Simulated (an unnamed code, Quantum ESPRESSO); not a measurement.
# KI (Pm-3m): third-order response, part 3 of 3

Wanted: vibrational spectra of KI (Pm-3m) from linear and non-linear response.

Quantum ESPRESSO 8.0 development, patched; DFT LDA, scalar-relativistic, plane waves, PseudoDojo norm-conserving pseudopotentials.

So far, mean static dielectric tensor (ions relaxed, fixed cell): step 6 (modes with the sum rule) 8.27. The relaxed cell has a = 4.121 Å (conventional setting).

## (8) Sum rules set otherwise (asr crystal)

The rule can be imposed in more than one way; the choices should agree where the raw error is small.

Input file dynmat.in:

```
&input
   fildyn = 'g.dyn'
   asr = 'crystal'
   fileig = 'dynmat.eig'
   lperm = .true.
/
```

Run with:

```sh
> dynmat.x -in dynmat.in > dynmat.out
```

What it wrote:

```text
[banner, memory and clock lines left out]
Program DYNMAT v.8.0dev

     Reading Dynamical Matrix from file g.dyn
     ...Force constants read
     ...epsilon and Z* read
     ...Raman cross sections read
     Acoustic Sum Rule: || Z*(ASR) - Z*(orig)|| =    2.492089E-02
     Acoustic Sum Rule: ||dyn(ASR) - dyn(orig)||=    9.481056E-06
     A direction for q was not specified:TO-LO splitting will be absent

     Polarizability (A^3 units)
     multiply by 0.533560 for Clausius-Mossotti correction (not under assume_isolated = 'mt')
        14.606069    0.000000    0.000000
         0.000000   14.606069    0.000000
         0.000000    0.000000   14.606069

     IR activities are in (D/A)^2/amu units

# mode   [cm-1]    [THz]      IR
    1     -0.00   -0.0000    0.0000
    2     -0.00   -0.0000    0.0000
    3     -0.00   -0.0000    0.0000
    4     88.07    2.6402    1.1837
    5     88.07    2.6402    1.1837
    6     88.07    2.6402    1.1837

Electronic dielectric permittivity tensor (relative, adimensional)
         3.622613    0.000000    0.000000
         0.000000    3.622613    0.000000
         0.000000    0.000000    3.622613

 ... with zone-center polar mode contributions
         8.273669    0.000000    0.000000
         0.000000    8.273669    0.000000
         0.000000    0.000000    8.273669
```

Numbers from this step:

```
highest optical zone-centre mode (no LO-TO term) : 88.07 cm⁻¹
lowest optical zone-centre mode                  : 88.07 cm⁻¹
mean static dielectric constant                  : 8.274
```

Zone-centre frequencies as printed; negative means imaginary. Modes:

| mode | frequency (cm⁻¹) |
| --- | --- |
| 1 | 0 |
| 2 | 0 |
| 3 | 0 |
| 4 | 88.07 |
| 5 | 88.07 |
| 6 | 88.07 |

Against the first rule no mode moves by more than 0.1 cm⁻¹.

## (9) The LO-TO splitting (1 0 0)

A longitudinal polar mode sets up a macroscopic field that stiffens it; the term hangs on the direction from which q goes to zero.

Input file dynmat.in:

```
&input
   fildyn = 'g.dyn'
   asr = 'simple'
   fileig = 'dynmat.eig'
   q(1) = 1.0
   q(2) = 0.0
   q(3) = 0.0
/
```

Run with:

```sh
> dynmat.x -in dynmat.in > dynmat.out
```

What it wrote:

```text
[banner, memory and clock lines left out]
Program DYNMAT v.8.0dev

     Reading Dynamical Matrix from file g.dyn
     ...Force constants read
     ...epsilon and Z* read
     ...Raman cross sections read

     Polarizability (A^3 units)
     multiply by 0.533560 for Clausius-Mossotti correction (not under assume_isolated = 'mt')
        14.606069    0.000000    0.000000
         0.000000   14.606069    0.000000
         0.000000    0.000000   14.606069

     IR activities are in (D/A)^2/amu units

# mode   [cm-1]    [THz]      IR
    1     -0.00   -0.0000    0.0000
    2     -0.00   -0.0000    0.0000
    3     -0.00   -0.0000    0.0000
    4     88.07    2.6403    1.1837
    5     88.07    2.6403    1.1837
    6    133.09    3.9900    1.1837
```

Numbers from this step:

| Property | Result |
| --- | --- |
| highest mode moved by the LO-TO term | 133.1 cm⁻¹ |

Zone-centre frequencies as printed; negative means imaginary. Modes:

| mode | frequency (cm⁻¹) |
| --- | --- |
| 1 | 0 |
| 2 | 0 |
| 3 | 0 |
| 4 | 88.07 |
| 5 | 88.07 |
| 6 | 133.1 |

The field moves one mode, from 88 to 133 cm⁻¹; the others stay.

## (10) A second program

The same cell goes through another code at the same cutoff. The files are of one family, but the unnamed code's library holds files of its own making for some heavy elements, so those for I may differ. Its k mesh is centred on Γ.

This step: DFT LDA, scalar-relativistic, plane waves, norm-conserving pseudopotentials of its library (PseudoDojo's, some remade) (unnamed code).

Input file input.yaml:

```yaml
crystal:
  lattice:
    - [4.1210035843, 0.0, 0.0]
    - [0.0, 4.1210035843, 0.0]
    - [0.0, 0.0, 4.1210035843]
  atoms:
    - { symbol: K, position: [0.0, 0.0, 0.0] }
    - { symbol: I, position: [0.5, 0.5, 0.5] }
kpoints:
  mp_grid: { grid: [6, 6, 6] }
hamiltonian:
  xc: lda
  pseudopotentials: { kind: nc, accuracy: standard }
scf:
  occupations: { method: fixed }
output:
  eigenvalues: true
basis:
  ecutwfc: 979.61
phonons:
  method: dfpt
  dielectric: true
  rigid_motions: translations
  raman: true
```

Run with:

```sh
> dft run input.yaml --threads 2 --pin off --max-ram 4096MiB --backend cpu --events-out ev --progress --plain --runs-dir out
```

What it wrote:

```text
Engine: dft, x86_64-unknown-linux-gnu
Pseudopotentials: kind: nc
Pseudopotential: K, nc, valence charge 9, recommended cutoff 979.609905 eV (normal), K.nc.paw (PseudoDojo's, or run here from an input of PseudoDojo's; its table is named by hamiltonian.pseudopotentials.accuracy)
Pseudopotential: I, nc, valence charge 7, recommended cutoff 952.398519 eV (normal), I.nc.paw (PseudoDojo's, or run here from an input of PseudoDojo's; its table is named by hamiltonian.pseudopotentials.accuracy)
Functional definition: SPW92
  exchange = slater_x
  correlation = pw_c
Crystal: 2 atoms, lattice volume = 69.986 Å³
Basis set: ecut = 979.61 eV, 4945 PW (Γ), exchange–correlation on 90×90×90 points (8 copies of the dense FFT grid, shifted against one another)
Bands: 12, of which v1, the nominal top of the filled ones, is band 8 counted from 1 (7 counted from 0)
Symmetry: 48 space group operations
k-points: 40 of 216 (irreducible under 8 space group operations, time reversal used)
Non-local potential: K, projectors of the file, l = 0: 2, l = 1: 2, l = 2: 2
Non-local potential: I, projectors of the file, l = 0: 2, l = 1: 2, l = 2: 2, l = 3: 2
Initial density: superposition of atomic densities (chi_scale 0.1, normalization cell, long waves kept (reshape's long-wave potential 0.00 eV rms))
Initial wavefunctions: pseudopotential atomic-orbital guess
Functional: x = slater, c = lda
SCF iter   1: F=—  HF=-1171.775097 eV  |F-HF|=—  |Δ(HF+E_count)|=         —  Δρ=2.97e-2  dr2=1.07e0  ethr=3.10e-3  ⟨swp⟩=6.2  Hψ=3084  notcnv=0  defer=65
preconditioner: auto → none  [insulator: Δε(μ)=2.511 eV  Ē_g=13.793 eV  n_scr=6 (ndim 8)  ℏωp=16.6 eV  f_vac=0.000  ε∞_Penn≈2.4]
SCF iter   2: F=—  HF=-1171.280238 eV  |F-HF|=—  |Δ(HF+E_count)|=   4.95e-1  Δρ=5.99e-3  dr2=2.78e-2  ethr=3.10e-3  ⟨swp⟩=3.7  Hψ=1467  notcnv=0  defer=60
SCF iter   3: F=—  HF=-1171.274422 eV  |F-HF|=—  |Δ(HF+E_count)|=   5.82e-3  Δρ=2.98e-3  dr2=4.44e-3  ethr=1.73e-4  ⟨swp⟩=4.0  Hψ=901  notcnv=0  defer=70
SCF iter   4: F=—  HF=-1171.274205 eV  |F-HF|=—  |Δ(HF+E_count)|=   2.17e-4  Δρ=3.68e-4  dr2=1.21e-4  ethr=2.78e-5  ⟨swp⟩=2.8  Hψ=680  notcnv=0  defer=72
SCF iter   5: F=—  HF=-1171.274226 eV  |F-HF|=—  |Δ(HF+E_count)|=   2.14e-5  Δρ=5.14e-5  dr2=2.26e-6  ethr=7.56e-7  ⟨swp⟩=2.9  Hψ=870  notcnv=0  defer=70
SCF iter   6: F=—  HF=-1171.274227 eV  |F-HF|=—  |Δ(HF+E_count)|=   7.03e-7  Δρ=8.45e-6  dr2=7.02e-8  ethr=1.41e-8  ⟨swp⟩=2.4  Hψ=741  notcnv=0  defer=70
SCF iter   7: F=—  HF=-1171.274203 eV  |F-HF|=—  |Δ(HF+E_count)|=   2.43e-5  Δρ=8.96e-7  dr2=6.56e-10  ethr=4.39e-10  ⟨swp⟩=2.1  Hψ=794  notcnv=0  defer=61
SCF iter   8: F=-1171.274203 eV  HF=-1171.274203 eV  |F-HF|=3.87e-11  |Δ(HF+E_count)|=  1.86e-10  Δρ=2.19e-7  dr2=4.70e-11  ethr=1.00e-12  ⟨swp⟩=14.8  Hψ=5009  notcnv=0
SCF 1 converged in 8 iterations: F = -1171.274203 eV  dr2 = 4.70e-11
DFPT response loops at Γ: preconditioner auto → none (the input reference at scf.mixing.eps_inf says where Resta's filter doesn't serve); β = 0.50; Broyden in place of MSR1
── the response to a field inside a basis, on 10×10×10 k-points: an SCF that follows is theirs, and a resumed run solves both again ──
Bands: 9, of which v1, the nominal top of the filled ones, is band 8 counted from 1 (7 counted from 0)
k-points: 35 of 1000
Initial density: handed on by an earlier stage of this run
Initial wavefunctions: pseudopotential atomic-orbital guess (no wavefunctions were taken with the density)
Eigensolver: Dense (35 Hₖ)
SCF iter   1: F=—  HF=-1171.273142 eV  |F-HF|=—  |Δ(HF+E_count)|=         —  Δρ=6.75e-5  dr2=1.31e-6  ethr=1.00e-1
preconditioner: auto → none  [insulator: Δε(μ)=3.654 eV  Ē_g=12.480 eV  n_scr=6 (ndim 8)  ℏωp=16.6 eV  f_vac=0.000  ε∞_Penn≈2.8]
SCF iter   2: F=—  HF=-1171.273142 eV  |F-HF|=—  |Δ(HF+E_count)|=   3.72e-8  Δρ=3.11e-5  dr2=8.49e-8  ethr=8.16e-9
SCF iter   3: F=—  HF=-1171.273142 eV  |F-HF|=—  |Δ(HF+E_count)|=   1.21e-7  Δρ=1.26e-5  dr2=1.37e-8  ethr=5.31e-10
SCF iter   4: F=-1171.273142 eV  HF=-1171.273142 eV  |F-HF|=1.61e-11  |Δ(HF+E_count)|=   2.43e-8  Δρ=3.61e-7  dr2=5.60e-11  ethr=8.58e-11
SCF 1 converged in 4 iterations: F = -1171.273142 eV  dr2 = 5.60e-11
DFPT response loops at Γ: mixed as the last ones told, above
DFPT response loops at Γ: mixed as the last ones told, above
WARN: field response: ε∞ stands inside a basis, on 10×10×10 points; the force constants stand on the 6×6×6 k-mesh, whose period is 12.48 times the interband length at k = (0.0000, 0.0000, 0.0000), direct gap 3.759 eV, under 14: take them and everything formed from them as unconverged, and compare with a denser kpoints.mp_grid
SCF converged after 8 iterations
Free energy (F): -1171.274203 eV
Harris-Foulkes:  -1171.274203 eV  (|F-HF|=3.87e-11)
Internal energy: -1171.274203 eV  (E = F + TS)
E sigma→0 (E₀):  -1171.274203 eV
Fermi energy:    3.727695 eV
--- Per-component energies (eV) ---
  E_band       = -105.133843
  E_kinetic    = 366.621366
  E_local      = -825.797756  (includes V_loc(G=0)·N_el)
  E_nonlocal   = 172.272591
  E_hartree    = 215.122053
  E_xc         = -278.541105
  E_vxc        = -248.474069  (∫ρ·V_xc dr)
  E_ewald      = -820.951351
  E_smearing   = -0.000000  (= −TS)
  E_closure    = -0.000000  (closes the sum)
  Σ components = -1171.274203   (vs F -1171.274203, Δ=0.00e0)
--- Band table (eV; the first three rows and the last of 40) ---
  k-point 0: bands = [... 4 lower, -7.8985, 3.2876, 3.2876, 3.2876, 7.0464, 8.0072, 8.0072, 12.0855]
  k-point 1: bands = [... 4 lower, -7.7507, 2.4670, 3.3009, 3.3009, 7.6565, 8.2220, 8.8819, 11.9924]
  k-point 2: bands = [... 4 lower, -7.4905, 1.3456, 3.3267, 3.3267, 8.6229, 8.8426, 10.5396, 11.6394]
  k-point 39: bands = [... 4 lower, -7.1795, 1.6366, 1.6366, 1.6366, 9.2189, 9.2189, 9.2189, 12.8079]
--- Phonons (Γ-DFPT): 2 representative perturbations + reference, on 40 of 216 k-points (Σ response iterations 7) ---
  k mesh reduced under 8 symmetry operations, with k and −k counted as one. Each operation leaves every solved perturbation unchanged. A smaller set is not considered because the run solves the response to a homogeneous field
  ASR residual: 7.267e-4 → 0.000e0 eV/Å²; symmetrization residual: 2.552e-6 eV/Å²
  ASR residual per site (eV/Å²): 7.27e-4 2.16e-5
  Γ frequencies (cm⁻¹): 0.00 0.00 0.00 87.97 87.97 87.97
  ε∞ (high-frequency dielectric tensor):
        3.579746    -0.000000     0.000000
       -0.000000     3.579746     0.000000
        0.000000     0.000000     3.579746
  ε⁰ (static dielectric tensor: ions relaxed, cell fixed):
        8.151148    -0.000000     0.000000
       -0.000000     8.151148     0.000000
        0.000000     0.000000     8.151148
  ε⁰ − ε∞ (ionic part):
        4.571402    -0.000000     0.000000
       -0.000000     4.571402     0.000000
        0.000000     0.000000     4.571402
  softest optical mode at Γ: 87.97 cm⁻¹; the repairs (sum rule, projections) moved no ω² at Γ by more than (2.27 cm⁻¹)²
  Born effective charges Z* (e; rows j = field, columns β = displacement):
    site 0:
         1.22640    0.00000    0.00000
        -0.00000    1.22640    0.00000
         0.00000    0.00000    1.22640
    site 1:
        -1.22640   -0.00000    0.00000
         0.00000   -1.22640    0.00000
        -0.00000    0.00000   -1.22640
  Z* charge neutrality: 7.366e-4 e pre-enforcement
  solved inside a basis spanned on kpoints, on 10×10×10 k-points: ε∞ is read to err by 1.0e-2, Z* by 9.9e-3 e (field_mesh: kpoints solves on kpoints); Z* is corrected for what the basis lacks
  Raman tensors (in the event stream and the table raman_tensors.tsv): an entry may err by 1.6e-3 Å², one of the second-order susceptibility by 1.7e-19 pm/V (basis, points and sum rule); their sum over the sites missed zero by 1.306e-20 Å² ahead of its enforcement
  optical modes at Γ without the LO–TO term, one row a degenerate level:
      ω (cm⁻¹)  modes    IR ((D/Å)²/amu)  static Raman (Å⁴/amu)  depolarisation
         87.97      3             3.4828                 0.0000               —
  optical modes at Γ + LO–TO along q̂ = [1.0000, 0.0000, 0.0000]:
      ω (cm⁻¹)  modes    IR ((D/Å)²/amu)  static Raman (Å⁴/amu)  depolarisation
         87.97      2             2.3219                 0.0000               —
        132.75      1             1.1609                 0.0000               —
  optical modes at Γ + LO–TO along q̂ = [0.0000, 1.0000, 0.0000]:
      ω (cm⁻¹)  modes    IR ((D/Å)²/amu)  static Raman (Å⁴/amu)  depolarisation
         87.97      2             2.3219                 0.0000               —
        132.75      1             1.1609                 0.0000               —
  optical modes at Γ + LO–TO along q̂ = [0.0000, 0.0000, 1.0000]:
      ω (cm⁻¹)  modes    IR ((D/Å)²/amu)  static Raman (Å⁴/amu)  depolarisation
         87.97      2             2.3219                 0.0000               —
        132.75      1             1.1609                 0.0000               —
```

Run time: 89 s. Hardware: 2 threads; peak memory 0.98 GiB; 2.9 min of CPU time.

Numbers from this step:

```yaml
sum_rule_residual_before_enforcement: 7.27e-4 eV/Å²
miss_of_the_charge_sum_rule: 7.37e-4 e
estimated_error_of_the_dielectric_tensor: 0.01019
estimated_error_of_the_born_charges: 0.009949 e
highest_optical_zone_centre_mode_no_lo_to_term: 87.97 cm⁻¹
lowest_optical_zone_centre_mode: 87.97 cm⁻¹
mean_high_frequency_dielectric_constant: 3.580
largest_born_charge_in_size_third_of_the_trace: 1.226 e
mean_static_dielectric_constant: 8.151
highest_mode_moved_by_the_lo_to_term: 132.8 cm⁻¹
```

Transverse modes. Lines of the infrared spectrum (strongest = 100):

| position (cm⁻¹) | label | IR intensity ((D/Å)²/amu), degenerate modes summed, relative |
| --- | --- | --- |
| 88 | T1u | 100 |

The log warns that the force constants on this k mesh are to be taken as unconverged.

## (11) Side by side: QE PseudoDojo and the unnamed code, library NC

Worked out from the results:

- root-mean-square difference: 0.1 cm⁻¹
- largest difference: 0.1 cm⁻¹

Frequencies side by side, by row:

| q (reciprocal lattice) | mode | QE PseudoDojo (cm⁻¹) | unnamed code, library NC (cm⁻¹) |
| --- | --- | --- | --- |
| 0 0 0 | 1 | 0 | 0 |
| 0 0 0 | 2 | 0 | 0 |
| 0 0 0 | 3 | 0 | 0 |
| 0 0 0 | 4 | 88.07 | 87.97 |
| 0 0 0 | 5 | 88.07 | 87.97 |
| 0 0 0 | 6 | 88.07 | 87.97 |

The two runs side by side. Further quantities:

| quantity | QE PseudoDojo | unnamed code, library NC |
| --- | --- | --- |
| mean ε∞ | 3.623 | 3.58 |
| largest Born charge in size (e; the first before, the second after the charge sum rule) | 1.248 | 1.226 |
| summed IR intensity ((D/Å)²/amu) | 3.551 | 3.483 |

At the zone centre the largest difference (acoustic modes at Γ apart) is 0.1 % of the highest mode.

## (12) Results

```yaml
space_group_after_relaxation: Pm-3m
volume_per_atom: 35.0 Å³
gap_on_the_k_mesh: 3.32 eV
highest_optical_zone_centre_mode_no_lo_to_term: 88.1 cm⁻¹
highest_mode_moved_by_the_lo_to_term: 133.1 cm⁻¹
mean_high_frequency_dielectric_constant: 3.62
largest_born_charge_in_size_third_of_the_trace: 1.25 e
mean_static_dielectric_constant: 8.27
imaginary_optical_modes_at_the_zone_centre_no_q_mesh_in_this_session: none
largest_difference_from_dft_library_nc: 0.1 cm⁻¹
```

What this shows: No mode is Raman active in this structure; the strongest infrared line lies at 88 cm⁻¹. At the LDA level the optical modes of KI (Pm-3m) at the zone centre (no LO-TO term) lie at 88 cm⁻¹. Along the directions run, the highest mode that the macroscopic field moves lies at 133 cm⁻¹. Lattice motion raises the mean dielectric constant from 3.623 to 8.273. The Born charge of I is -1.248 e against a formal charge of -1, somewhat above it. The Lyddane-Sachs-Teller relation holds: (ωLO/ωTO)² is 2.28 and ε₀/ε∞ is 2.28. QE PseudoDojo and the unnamed code, library NC agree to 0.10 cm⁻¹ (0.1 % of the highest mode compared) on all solved modes but the acoustic ones at Γ, without the LO-TO term. These are harmonic frequencies at zero temperature: anharmonic shifts and linewidths and thermal expansion are left out. Spin-orbit coupling is left out, which can matter for the heavy elements here. The unnamed code's log warns that force constants on this k mesh are to be taken as unconverged, an error that the frequencies of both programs share. The build is a development version in which the Raman tensors of release 7.5 are mended; dynmat.x leaves out the electro-optic term of LO lines. The structure comes from a database and need not be the phase that is stable at ambient conditions.

[Host names and launcher messages were left out of these logs when they were recorded.]

[Logs are printed without paths, hosts, clocks, repeated set-up lines and the standing remarks that a program may print on its own settings, such as how far it seeks lower states.]

[Hosts, paths, dates, database ids (printed as entryN), source tags and the programs' standing remarks are cut or masked in the printed files.]
